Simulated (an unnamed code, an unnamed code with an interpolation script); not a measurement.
# G0W0 band structure of Na2H4Pt (I4/mmm)

Aim: the G0W0 bands of Na2H4Pt (I4/mmm) along the symmetry lines, with the gap off the mesh.

Calculated with the unnamed code; LDA, Wannier functions and G0W0, plane waves, PAW.

## (1) The starting structure

The structure is tetragonal, space group I4/mmm (No. 139). The conventional cell has a = 5.270 Å, b = 5.270 Å, c = 6.800 Å, α = 90.00°, β = 90.00°, γ = 90.00°. Nearest to Na lie 8 H at 2.54 Å. Nearest to H lie 1 Pt at 1.59 Å and 2 H at 2.26 Å and 4 Na at 2.54 Å. Nearest to Pt lie 4 H at 1.59 Å. Farther neighbours are not listed.

The cell and positions come from the Crystallography Open Database and are kept as given unless a step says otherwise. Spin-orbit coupling is left out unless a step names it.

## (2) LDA bands

The cheap functional maps the bands first; the places of the edges decide which points the dearer methods must see.

This step: DFT, LDA, plane waves, PAW; PAW set soft_1.

Input file input.yaml:

```yaml
crystal:
  lattice:
    - [-2.635, 2.635, 3.4]
    - [2.635, -2.635, 3.4]
    - [2.635, 2.635, -3.4]
  atoms:
    - { symbol: Na, position: [0.75, 0.25, 0.5] }
    - { symbol: Na, position: [0.25, 0.75, 0.5] }
    - { symbol: H, position: [0.214, 0.214, 0.428] }
    - { symbol: H, position: [0.214, 0.786, 0.0] }
    - { symbol: H, position: [0.786, 0.786, 0.572] }
    - { symbol: H, position: [0.786, 0.214, 0.0] }
    - { symbol: Pt, position: [0.0, 0.0, 0.0] }
kpoints:
  mp_grid: { grid: [4, 4, 4] }
  band_path:
    path:
      - [[0.0, 0.0, 0.0], [0.0, 0.0, 0.5], [0.25, 0.25, 0.25], [0.0, 0.5, 0.0], [0.0, 0.0, 0.0], [0.5, 0.5, -0.5], [0.40015625, 0.59984375, -0.40015625]]
      - [[-0.40015625, 0.40015625, 0.40015625], [0.0, 0.0, 0.0]]
      - [[0.0, 0.0, 0.5], [-0.3003125, 0.3003125, 0.5]]
      - [[0.5, 0.5, -0.3003125], [0.5, 0.5, -0.5]]
    npoints: 10
hamiltonian:
  xc: lda
  pseudopotentials: { kind: paw, paw: { folder: soft_1 }, xc_functional: pbe }
scf:
  occupations: { method: fermi_dirac, width: 0.02 }
  n_extra_bands: 50
output:
  eigenvalues: true
  fatbands: true
  write_density: true
  write_potential: true
  elf: true
  volumetric_format: npy
```

Command:

```sh
$ dft run input.yaml --threads 8 --pin off --max-ram 18432MiB --backend cpu --events-out ev --progress --plain --runs-dir out
```

Numbers of over 12 decimals in the logs are rounded to 6 here.

The program printed:

```text
scf.n_extra_bands = 50 over 20 filled bands (N_el = 40.0): the run solves 70 bands
Engine: dft, x86_64-unknown-linux-gnu
Pseudopotentials: kind: paw
Pseudopotential: Na, paw, valence charge 9, recommended cutoff 420 eV (normal), soft_1/Na.paw
Pseudopotential: H, paw, valence charge 1, recommended cutoff 420 eV (normal), soft_1/H.paw
Pseudopotential: Pt, paw, valence charge 18, recommended cutoff 420 eV (normal), soft_1/Pt.paw
Functional definition: SPW92
  exchange = slater_x
  correlation = pw_c
Crystal: 7 atoms, lattice volume = 94.428 Å³
Basis set: ecut = 420 eV, 1819 PW (Γ)
Bands: 70, of which v1, the nominal top of the filled ones, is band 20 counted from 1 (19 counted from 0)
Symmetry: 16 space group operations
Space group: I4/mmm (ITA 139), of the structure as read, at distance tolerance 4.6e-5 Å
k-points: 13 of 64
Non-local potential: Na, projectors of the file, l = 0: 3, l = 1: 2, l = 2: 1
Non-local potential: H, projectors of the file, l = 0: 2, l = 1: 1
Non-local potential: Pt, projectors of the file, l = 0: 3, l = 1: 2, l = 2: 2, l = 3: 1
PAW form: soft (Blöchl's): semilocal exchange-correlation on the pseudo side does not see the compensation charge
PAW frozen core: Na, regenerated for the run's functional, and the local potential with it (the file was generated under x = pbe(κ = 0.804, μ = 0.219515), c = pbe(β = 0.066725))
PAW frozen core: Pt, regenerated for the run's functional, and the local potential with it (the file was generated under x = pbe(κ = 0.804, μ = 0.219515), c = pbe(β = 0.066725))
PAW one-centre angular grid: Na, 110 points (default); XC on 64 Gauss nodes
PAW one-centre angular grid: H, 110 points (default); XC on 64 Gauss nodes
PAW one-centre angular grid: Pt, 590 points (default); XC on 64 Gauss nodes
Initial density: superposition of atomic densities (chi_scale 0.1, normalization cell, long waves kept (reshape's long-wave potential 0.00 eV rms))
Initial wavefunctions: pseudopotential atomic-orbital guess
Functional: x = slater, c = lda
SCF iter   1: F=—  HF=-15249.235528 eV  |F-HF|=—  |Δ(HF+E_count)|=         —  Δρ=1.32e-1  dr2=2.26e1  ethr=3.10e-3  ⟨swp⟩=4.8  Hψ=3091  notcnv=0  defer=489
preconditioner: auto → LDOS  [insulator: Δε(μ)=0.945 eV  Ē_g=22.637 eV  σ=0.020 eV  W_gap=0.82  n_scr=14 (ndim 8)  ℏωp=15.3 eV  f_vac=0.016  D(μ)=1.35/eV (n_scr^D=8)  ε∞_Penn≈1.5  β→1.0]
SCF iter   2: F=—  HF=-15250.295268 eV  |F-HF|=—  |Δ(HF+E_count)|=    1.06e0  Δρ=1.36e-1  dr2=2.14e1  ethr=3.10e-3  ⟨swp⟩=3.9  Hψ=1571  notcnv=0  defer=571
preconditioner: auto → none  [insulator: Δε(μ)=2.589 eV  Ē_g=33.107 eV  σ=0.020 eV  W_gap=1.00  n_scr=14 (ndim 8)  ℏωp=20.2 eV  f_vac=0.170  D(μ)=0.00/eV (n_scr^D=0)  ε∞_Penn≈1.4  β→0.5]
SCF iter   3: F=—  HF=-15244.519776 eV  |F-HF|=—  |Δ(HF+E_count)|=    5.78e0  Δρ=1.90e-2  dr2=5.16e-1  ethr=3.10e-3  ⟨swp⟩=3.0  Hψ=1430  notcnv=0  defer=571
SCF iter   4: F=—  HF=-15244.421373 eV  |F-HF|=—  |Δ(HF+E_count)|=   9.84e-2  Δρ=7.77e-3  dr2=8.19e-2  ethr=1.29e-3  ⟨swp⟩=2.2  Hψ=1144  notcnv=0  defer=563
SCF iter   5: F=—  HF=-15244.404851 eV  |F-HF|=—  |Δ(HF+E_count)|=   1.65e-2  Δρ=2.10e-3  dr2=6.32e-3  ethr=2.05e-4  ⟨swp⟩=2.0  Hψ=780  notcnv=0  defer=564
SCF iter   6: F=—  HF=-15244.403680 eV  |F-HF|=—  |Δ(HF+E_count)|=   1.17e-3  Δρ=4.01e-4  dr2=2.22e-4  ethr=1.58e-5  ⟨swp⟩=2.0  Hψ=495  notcnv=0  defer=568
SCF iter   7: F=—  HF=-15244.403637 eV  |F-HF|=—  |Δ(HF+E_count)|=   4.26e-5  Δρ=9.86e-5  dr2=1.83e-5  ethr=5.55e-7  ⟨swp⟩=2.1  Hψ=431  notcnv=0  defer=568
SCF iter   8: F=—  HF=-15244.403622 eV  |F-HF|=—  |Δ(HF+E_count)|=   1.56e-5  Δρ=1.99e-5  dr2=6.46e-7  ethr=4.57e-8  ⟨swp⟩=1.9  Hψ=472  notcnv=0  defer=568
SCF iter   9: F=-15244.403622 eV  HF=-15244.403622 eV  |F-HF|=1.63e-8  |Δ(HF+E_count)|=   1.65e-7  Δρ=3.94e-6  dr2=2.01e-8  ethr=2.50e-10  ⟨swp⟩=9.6  Hψ=5600  notcnv=0
SCF 1 converged in 9 iterations: F = -15244.403622 eV  dr2 = 2.01e-8
[...]
NSCF: frozen V_eff on 94 k-points
SCF converged after 9 iterations
Free energy (F): -15244.403622 eV
Harris-Foulkes:  -15244.403622 eV  (|F-HF|=1.63e-8)
Internal energy: -15244.403622 eV  (E = F + TS)
E sigma→0 (E₀):  -15244.403622 eV
Fermi energy:    3.308791 eV
--- Per-component energies (eV) ---
  E_band       = -892.010751
  E_kinetic    = 878.313171
  E_local      = -6042.283998  (includes V_loc(G=0)·N_el)
  E_nonlocal   = 770.507983
  E_hartree    = 2219.703370
  E_xc         = -339.165419
  E_vxc        = -411.974599  (∫ρ·V_xc dr)
  E_paw        = -9758.880494  (= ΣΔE_a)
  E_vpaw       = -525.984694  (= ΣTr[D̂ρ^β])
  E_aug_tail   = -0.002813  (compensation charges beyond the density's cutoff)
  E_ewald      = -2973.341108
  E_core_change = 0.745688  (= ΣΔE_core)
  E_smearing   = -0.000000  (= −TS)
  E_closure    = -0.000000  (closes the sum)
  Σ components = -15244.403622   (vs F -15244.403622, Δ=0.00e0)
--- Band table (eV; the first three rows and the last of 13) ---
  k-point 0: bands = [... 16 lower, 1.5560, 1.6476, 1.9495, 1.9495, 8.4723, 8.7042, 9.5446, 10.2849, ... 46 higher]
  k-point 1: bands = [... 16 lower, 1.4871, 1.6678, 1.7550, 2.1883, 7.2886, 7.3972, 9.7112, 9.9186, ... 46 higher]
  k-point 2: bands = [... 16 lower, 1.4183, 1.4754, 1.7974, 1.9921, 6.3317, 6.4621, 9.4261, 10.6318, ... 46 higher]
  k-point 12: bands = [... 16 lower, 1.2352, 1.7919, 1.7919, 2.2898, 4.2910, 6.8694, 8.5042, 10.5555, ... 46 higher]
```

The job ended after 2.9 s (8 threads of AMD EPYC 7B13 (Zen 3), shared host; peak memory 0.72 GiB).

This step gave:

* filled bands: 20
* gap: 1.972 eV
* valence top at: k = (0.500, 0.500, -0.340)
* conduction bottom at: M
* least direct gap: 2.001 eV

The gap is indirect, with the least direct gap 0.03 eV higher.

Electrostatic potential energy in the ab plane of the conventional cell at fractional z = 0.000, with atoms of H and Pt within 0.2 Å of it. With pseudopotentials it is smooth inside the atoms' cores, unlike the true potential.

Values in eV, 15 rows by 15 columns, each cell a mean:
```
-61 -57 -27   0   6   7   7   7   7   7   7   4 -10 -47 -60
-50 -37 -13  -3   4   7   7   7   7   7   6   0  -7 -25 -47
-13  -7 -14 -27  -8   6   7   7   7   7   2 -21 -24  -7 -10
  4   4 -10 -26  -7   6   8   8   8   7   2 -20 -21   0   4
  7   7   4   0   4   7   8   8   8   8   6   2   2   6   7
  7   7   7   7   7   8   8   8   8   8   8   7   7   7   7
  7   7   7   8   8   8   8   8   8   8   8   8   7   7   7
  7   7   7   8   8   8   8   8   8   8   8   8   7   7   7
  7   7   7   7   8   8   8   8   8   8   8   8   7   7   7
  7   7   6   6   7   8   8   8   8   8   7   6   6   7   7
  7   6  -2 -10   0   7   8   8   8   7   4  -7  -8   4   6
  0   0 -15 -32 -10   6   7   8   8   7   0 -26 -27  -3   0
-31 -19 -11 -15  -2   6   7   7   7   7   4 -10 -14 -13 -27
-59 -50 -19   0   6   7   7   7   7   7   7   4  -7 -37 -57
-61 -59 -31   0   7   7   7   7   7   7   7   4 -13 -50 -61
```
Columns run along a (5.3 Å; values clipped at the 3rd and 97th percentile), rows up along b (5.3 Å), edges of the conventional cell, whose origin can differ from the input's. Atoms in or near the plane, at fractional coordinates: H at (0.21, 0.21), H at (0.79, 0.21), H at (0.79, 0.79), H at (0.21, 0.79), Pt at (0.00, 0.00).

Valence density in the ab plane of the conventional cell at fractional z = 0.000, with atoms of H and Pt within 0.2 Å of it. It is the smooth field of the valence electrons, not physical close to the nuclei.

Values in e/Å³, 15 rows by 15 columns, each cell a mean:
```
10  6  2  1  0  0  0  0  0  0  0  0  1  4  9
 5  3  1  1  0  0  0  0  0  0  0  1  1  2  4
 1  1  1  1  1  0  0  0  0  0  0  1  1  1  1
 0  0  1  1  1  0  0  0  0  0  0  1  1  1  0
 0  0  0  0  0  0  0  0  0  0  0  0  0  0  0
 0  0  0  0  0  0  0  0  0  0  0  0  0  0  0
 0  0  0  0  0  0  0  0  0  0  0  0  0  0  0
 0  0  0  0  0  0  0  0  0  0  0  0  0  0  0
 0  0  0  0  0  0  0  0  0  0  0  0  0  0  0
 0  0  0  0  0  0  0  0  0  0  0  0  0  0  0
 0  0  0  1  0  0  0  0  0  0  0  1  1  0  0
 1  1  1  1  1  0  0  0  0  0  0  1  1  1  1
 2  1  1  1  0  0  0  0  0  0  0  1  1  1  2
 7  4  1  1  0  0  0  0  0  0  0  0  1  3  6
11  7  2  1  0  0  0  0  0  0  0  0  1  5 10
```
Columns run along a (5.3 Å), rows up along b (5.3 Å), edges of the conventional cell, whose origin can differ from the input's. Atoms in or near the plane, at fractional coordinates: H at (0.21, 0.21), H at (0.79, 0.21), H at (0.79, 0.79), H at (0.21, 0.79), Pt at (0.00, 0.00).

## (3) Wannier functions (H:1s Na:3s Pt:6s Pt:5d) on 8×8×8

Localised functions give a small Hamiltonian that interpolates between mesh points at no cost.

This step: maximally localised Wannier functions, LDA, plane waves, PAW; PAW set soft_1.

input.yaml, the sections that differ from step 2:

```yaml
kpoints:
  mp_grid: { grid: [4, 4, 4] }
scf:
  occupations: { method: fixed }
  n_extra_bands: 50
output:
  wannier:
    kmesh: [8, 8, 8]
    projections:
      - { species: H, l: s, shell: 1 }
      - { species: Na, l: s, shell: 3 }
      - { species: Pt, l: s, shell: 6 }
      - { species: Pt, l: d, shell: 5 }
    minimise: true
    write_hr: true
    seedname: w
    conv_tol: 1.0e-06
    max_iter: 20000
    stability_check: false
    disentanglement:
      window: [-3.74, 20.38]
      frozen_window: [-3.74, 6.29]
      conv_tol: 1.0e-08
# crystal, hamiltonian: as in step 2
```

The program printed:

```text
[...]
Crystal: 7 atoms, lattice volume = 94.428 Å³
Basis set: ecut = 420 eV, 1819 PW (Γ)
Bands: 70, of which v1, the nominal top of the filled ones, is band 20 counted from 1 (19 counted from 0)
Symmetry: 16 space group operations
[...]
k-points: 13 of 64
[...]
SCF iter   1: F=—  HF=-15249.232232 eV  |F-HF|=—  |Δ(HF+E_count)|=         —  Δρ=1.31e-1  dr2=2.25e1  ethr=3.10e-3  ⟨swp⟩=4.0  Hψ=2929  notcnv=0  defer=588
[...]
SCF iter  10: F=-15244.403622 eV  HF=-15244.403622 eV  |F-HF|=2.81e-9  |Δ(HF+E_count)|=   5.77e-7  Δρ=1.32e-6  dr2=3.18e-9  ethr=2.50e-10  ⟨swp⟩=9.0  Hψ=5927  notcnv=0
SCF 1 converged in 10 iterations: F = -15244.403622 eV  dr2 = 3.18e-9
[...]
NSCF: frozen V_eff on 63 k-points
the Wannier pass solved 63 of the 512 points of its mesh, and has the states at the others by symmetry: states obtained by the crystal's operations at points that were solved too leave a residual of 6.04e-13 eV (read by the count's bands and the next), within 6.67e-6 eV
SCF converged after 10 iterations
Free energy (F): -15244.403622 eV
[...]
Internal energy: -15244.403622 eV  (E = F + TS)
E sigma→0 (E₀):  -15244.403622 eV
Fermi energy:    2.291855 eV
[...]
--- Band table (eV; the first three rows and the last of 13) ---
  k-point 0: bands = [... 16 lower, 1.5559, 1.6476, 1.9494, 1.9494, 8.4723, 8.7041, 9.5445, 10.2849, ... 46 higher]
  k-point 1: bands = [... 16 lower, 1.4871, 1.6678, 1.7550, 2.1883, 7.2886, 7.3972, 9.7112, 9.9186, ... 46 higher]
  k-point 2: bands = [... 16 lower, 1.4182, 1.4754, 1.7973, 1.9920, 6.3317, 6.4620, 9.4261, 10.6318, ... 46 higher]
  k-point 12: bands = [... 16 lower, 1.2351, 1.7918, 1.7918, 2.2898, 4.2909, 6.8694, 8.5042, 10.5555, ... 46 higher]
Wannier search: line search 1 of at most 20000: gauge-dependent spread (as the search counts it) 41.4281906 Å², largest recent change 5.3e-1 Å² against conv_tol 1.0e-6 Å², 0 stops escaped
[...]
WARN: <dir> 560 periodic images of 560 elements of H(R) lie 4.88e-4 to 1.95e-3 Å beyond their element's nearest image, near the 9.77e-4 Å window within which an element is shared among its images; whether they share it moves the interpolated H(k) by 1.6e-3 eV (Frobenius norm, root mean square over the Brillouin zone); at the model's own mesh points H(k) does not change
```

Wall time 58 s (8 threads); peak memory 1.7 GiB.

This step gave:

```
gauge-invariant spread     : 16.97 Å²
diagonal spread            : 0.003442 Å²
off-diagonal spread        : 1.382 Å²
total spread               : 18.35 Å²
least projectability       : 2.16e-7
localisation steps         : 4519
disentanglement steps      : 2882
r.m.s. interpolation error : 0.003501 eV
r.m.s. error near the gap  : 0.003906 eV
```

Near the gap the model misses directly solved bands by 3.9 meV r.m.s. and by 45 meV at most in the window tested. This tests the starting bands, not the corrections carried with them.

Wannier functions, by row:

```csv
function,x (Å),y (Å),z (Å),spread (Å²),nearest atom,distance (Å)
1,1.091,1.213,0,1.233,H3,0.093
2,1.612,-1.515,3.4,1.282,H4,0.105
3,1.612,1.515,3.4,1.282,H5,0.105
4,-1.543,1.422,3.4,1.233,H6,0.093
5,-2.351,2.634,1.998,2.901,Pt7,1.43
6,2.683,0,0,1.97,Na1,1.701
7,0.284,-0.001,1.402,2.901,Pt7,1.43
8,0.089,0,-0.001,1.118,Pt7,0.089
9,-0.117,0,0.001,1.209,Pt7,0.117
10,0,0,0,1.12,Pt7,0.001
11,-0.031,0,0,1.047,Pt7,0.031
12,0.021,0,0,1.059,Pt7,0.021
```

Frozen up to 3.97 eV; above it the model need not follow the bands. Electronic bands along the path, in eV, zero at the valence-band top:

```csv
point,band 17,band 18,band 19,band 20,band 21,band 22,band 23,band 24
Γ,-0.76,-0.67,-0.37,-0.37,6.41,7.43,8.42,10.51
halfway,-0.83,-0.65,-0.56,-0.13,5.21,5.99,8.73,10.88
X,-0.90,-0.84,-0.52,-0.33,4.19,4.39,9.25,11.28
halfway,-1.06,-0.64,-0.52,-0.30,3.11,6.41,9.22,10.69
P,-1.06,-0.54,-0.54,-0.28,2.77,7.75,9.17,9.85
halfway,-0.97,-0.61,-0.53,-0.24,3.48,7.14,8.95,9.28
N,-0.79,-0.64,-0.36,-0.22,4.43,6.74,8.21,8.95
halfway,-0.77,-0.75,-0.31,-0.23,5.13,7.08,8.56,9.70
Γ,-0.76,-0.67,-0.37,-0.37,6.41,7.43,8.42,10.51
halfway,-0.95,-0.47,-0.43,-0.43,3.37,7.58,7.87,8.86
M,-1.08,-0.53,-0.53,-0.03,1.97,5.26,8.25,8.29
halfway,-1.03,-0.55,-0.53,-0.02,2.05,5.46,8.15,8.34
S,-0.90,-0.60,-0.55,0.00,2.28,6.02,7.83,8.43
jump to S0,-0.90,-0.60,-0.55,0.00,2.28,6.02,7.83,8.43
halfway,-0.77,-0.68,-0.27,-0.10,4.49,6.73,8.50,9.52
Γ,-0.76,-0.67,-0.37,-0.37,6.41,7.43,8.42,10.51
jump to X,-0.90,-0.84,-0.52,-0.33,4.19,4.39,9.25,11.28
halfway,-1.05,-0.84,-0.52,-0.14,3.48,5.29,8.61,10.35
R,-1.04,-0.69,-0.53,0.00,2.58,6.42,7.34,8.99
jump to G,-1.04,-0.69,-0.53,0.00,2.58,6.42,7.33,8.99
halfway,-1.06,-0.58,-0.53,-0.01,2.13,5.65,7.96,8.48
M,-1.08,-0.53,-0.53,-0.03,1.97,5.26,8.25,8.29
```

The same for Kohn-Sham, solved directly:

```csv
point,band 17,band 18,band 19,band 20,band 21,band 22,band 23,band 24
Γ,-0.76,-0.67,-0.37,-0.37,6.15,6.38,7.23,7.97
X,-0.90,-0.84,-0.52,-0.33,4.01,4.14,7.11,8.31
P,-1.06,-0.54,-0.54,-0.28,2.77,6.72,8.04,8.04
N,-0.79,-0.64,-0.36,-0.22,4.37,5.79,6.64,7.34
Γ,-0.76,-0.67,-0.37,-0.37,6.15,6.38,7.23,7.97
M,-1.08,-0.53,-0.53,-0.03,1.97,4.55,6.18,8.24
S,-0.90,-0.60,-0.55,0.00,2.29,5.04,6.56,7.25
S0,-0.90,-0.60,-0.55,0.00,2.29,5.04,6.56,7.25
Γ,-0.76,-0.67,-0.37,-0.37,6.15,6.38,7.23,7.97
X,-0.90,-0.84,-0.52,-0.33,4.01,4.14,7.11,8.31
R,-1.04,-0.69,-0.53,0.00,2.57,5.49,6.59,6.80
G,-1.04,-0.69,-0.53,0.00,2.57,5.49,6.59,6.80
M,-1.08,-0.53,-0.53,-0.03,1.97,4.55,6.18,8.24
```

(Part 1 of 2 ends here.)

[Paths, hosts, dates, memory and timing lines, banners, echoed tables and standing remarks are left out of the program output.]

[Logs are printed without paths, hosts, clocks, repeated set-up lines and the standing remarks that a program may print on its own settings, such as how far it seeks lower states.]

[Runs of the session that timed out or met a known fault of the program may be left out.]

[Hosts, paths, dates, database ids (printed as entryN), source tags and the programs' standing remarks are cut or masked in the printed files.]
